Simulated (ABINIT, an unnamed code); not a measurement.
# Iridium: vibrational entropy S against temperature, fitted and tested on a withheld row

The database entry behind the starting cell differs from later determinations by our own check (0.1 to 0.3 % short, probably kX units), so it need not match the best structure at ambient conditions.

System: Iridium, 1 Ir in the cell, space group Fm-3m. Cell as run: a = 2.694, b = 2.694, c = 2.694 Å, angles 60.0, 60.0, 60.0°, 1 atoms.

Method: DFT LDA, scalar-relativistic, plane waves, PseudoDojo norm-conserving pseudopotentials (ABINIT 10.8.3). Settings shared by all rows: cutoff 30 Ha, 16×16×16 k-mesh, nonlocal form spherical harmonics, Gaussian occupations, smearing width 0.01 Ha, 4×4×4 q-mesh, DOS mesh 20×20×20. The base run prints -0.46 GPa, mostly the error of a finite basis; the relaxation, with a smoothed and higher cutoff, had brought the cell to rest. These are harmonic frequencies at zero temperature: anharmonic shifts and linewidths and thermal expansion are left out. Spin-orbit coupling is left out, which can matter for the heavy elements here. The cutoff lies under the value recommended for these files.

Harmonic thermodynamic functions per atom, summed over the density of states scaled to three modes an atom; melting is ignored.

Results; the value marked ? is withheld:

| temperature (K) | vibrational entropy S (J/mol-atom/K) |
| --- | --- |
| 0 | 0.00 |
| 50 | 2.64 |
| 100 | 11.30 |
| 200 | 25.46 |
| 300 | 34.93 |
| 400 | 41.88 |
| 500 | 47.33 |
| 600 | ? |
| 700 | 55.63 |
| 800 | 58.94 |
| 900 | 61.86 |
| 1000 | 64.48 |

Fit the rows given and predict the vibrational entropy S at temperature = 600 K.

**Law.** At high temperature the harmonic entropy is S = 3R [ln(T/θ₀) + 1] + b/T², with kθ₀ the geometric mean of ħω, so S − 3R ln T is a straight line in 1/T² (3R = 24.943 J/(mol K), T in K). Only rows from 300 K up are used. In symbols, S − 3R ln T = c0 + c1 (10⁴/T²), with vibrational entropy S in J/mol-atom/K.

**Fit.** Least squares on 7 rows: the means are 0.0388556 for 10⁴/T² and -107.686 for S − 3R ln T; the sums about the means are Sxx = 0.00819644 and Sxy = 0.0392896. So c1 = Sxy/Sxx = 4.7935 and c0 = -107.686 − c1 × 0.0388556 = -107.872.

| temperature (K) | 10⁴/T² | S − 3R ln T | computed | fit | computed − fit |
| --- | --- | --- | --- | --- | --- |
| 300 | 0.11111 | -107.3417 | 34.93 | 34.932 | -0.002 |
| 400 | 0.0625 | -107.5675 | 41.88 | 41.875 | 0.005 |
| 500 | 0.04 | -107.6835 | 47.33 | 47.333 | -0.003 |
| 700 | 0.020408 | -107.7762 | 55.63 | 55.632 | -0.002 |
| 800 | 0.015625 | -107.7969 | 58.94 | 58.940 | 0.000 |
| 900 | 0.012346 | -107.8149 | 61.86 | 61.862 | -0.002 |
| 1000 | 0.01 | -107.8229 | 64.48 | 64.479 | 0.001 |

The intercept is 3R (1 − ln θ₀), so θ₀ = exp(1 − c0/3R) = 205 K, or 143 cm⁻¹.

**Prediction.** At temperature = 600 K, 10⁴/T² = 0.027778, the fit gives S − 3R ln T = -107.7388, so the law predicts 51.822 J/mol-atom/K. The computed value is 51.82 J/mol-atom/K, within one unit of its last digit of the prediction. The row lies between fitted rows, so this is an interpolation.

Measured cost of this study's runs, whether or not they are used above (ABINIT, LDA, Ir, 1 atom, k-mesh 16×16×16, cutoff 30 Ha), on shared hosts:

| run | q-mesh | hardware | wall time |
| --- | --- | --- | --- |
| single point | – | 8 MPI ranks of AMD EPYC 9B14 (Zen 4) | 8.5 s |
| phonons by linear response | 4×4×4 | 8 MPI ranks of AMD EPYC 9B14 (Zen 4) | 33 min |
| phonon density of states | 4×4×4 | 1 thread of AMD EPYC 9B14 (Zen 4) | 0.76 s |

Each time is that of one step. Some steps read the files of earlier runs, which need not all be listed here.

[Hosts, paths, dates, database ids (printed as entryN), source tags and the programs' standing remarks are cut or masked in the printed files.]
